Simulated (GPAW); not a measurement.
Records of electronic-structure calculations.

```
Optical response of AlN
1.0
     3.11300    0.00000    0.00000
    -1.55650    2.69594    0.00000
     0.00000    0.00000    4.98100
Al N
2 2
Direct
  0.66667 0.33333 0.50000
  0.33333 0.66667 0.00000
  0.66667 0.33333 0.88000
  0.33333 0.66667 0.38000
# method: DFT, PBE, plane-wave PAW (GPAW data sets), scalar-relativistic, RPA, optical limit (and 2 further levels or steps)
# program: GPAW 26.7.0
# settings of one run: response mesh 15×15×8, line width 0.2 eV, local field cutoff 60 eV, cutoff 500 eV, RPA kernel
# cost: 3 runs, 5.5 min in all on 1 thread of Arm Neoverse V1, shared host (the runs of this entry)
# notes: The database entry behind the starting cell differs from later determinations by our own check (inner coordinate u about 0.002 short). Excitons and phonon-assisted transitions are missing; PBE gaps are as a rule too small, which pulls the onset down and ε∞ up. Distinct maxima of Im ε, read by a parabola through the highest points, lie at 7.76 eV (7.5), 10.79 eV (4.1) and 12.45 eV (4.2) for E ∥ x.
# electronic dielectric constant ε∞, mean over x, y and z (by symmetry where fewer were run) (RPA): 4.35
# main peak of Im epsilon, first axis: 7.76 eV
# centre of weight of the strongest loss peak in the window, first axis: 21.3 eV
```

[Machine, clock and banner lines and Python warnings are left out of the logs.]

[Logs are printed without paths, hosts, clocks, repeated set-up lines and the standing remarks that a program may print on its own settings, such as how far it seeks lower states.]

[Hosts, paths, dates, database ids (printed as entryN), source tags and the programs' standing remarks are cut or masked in the printed files.]
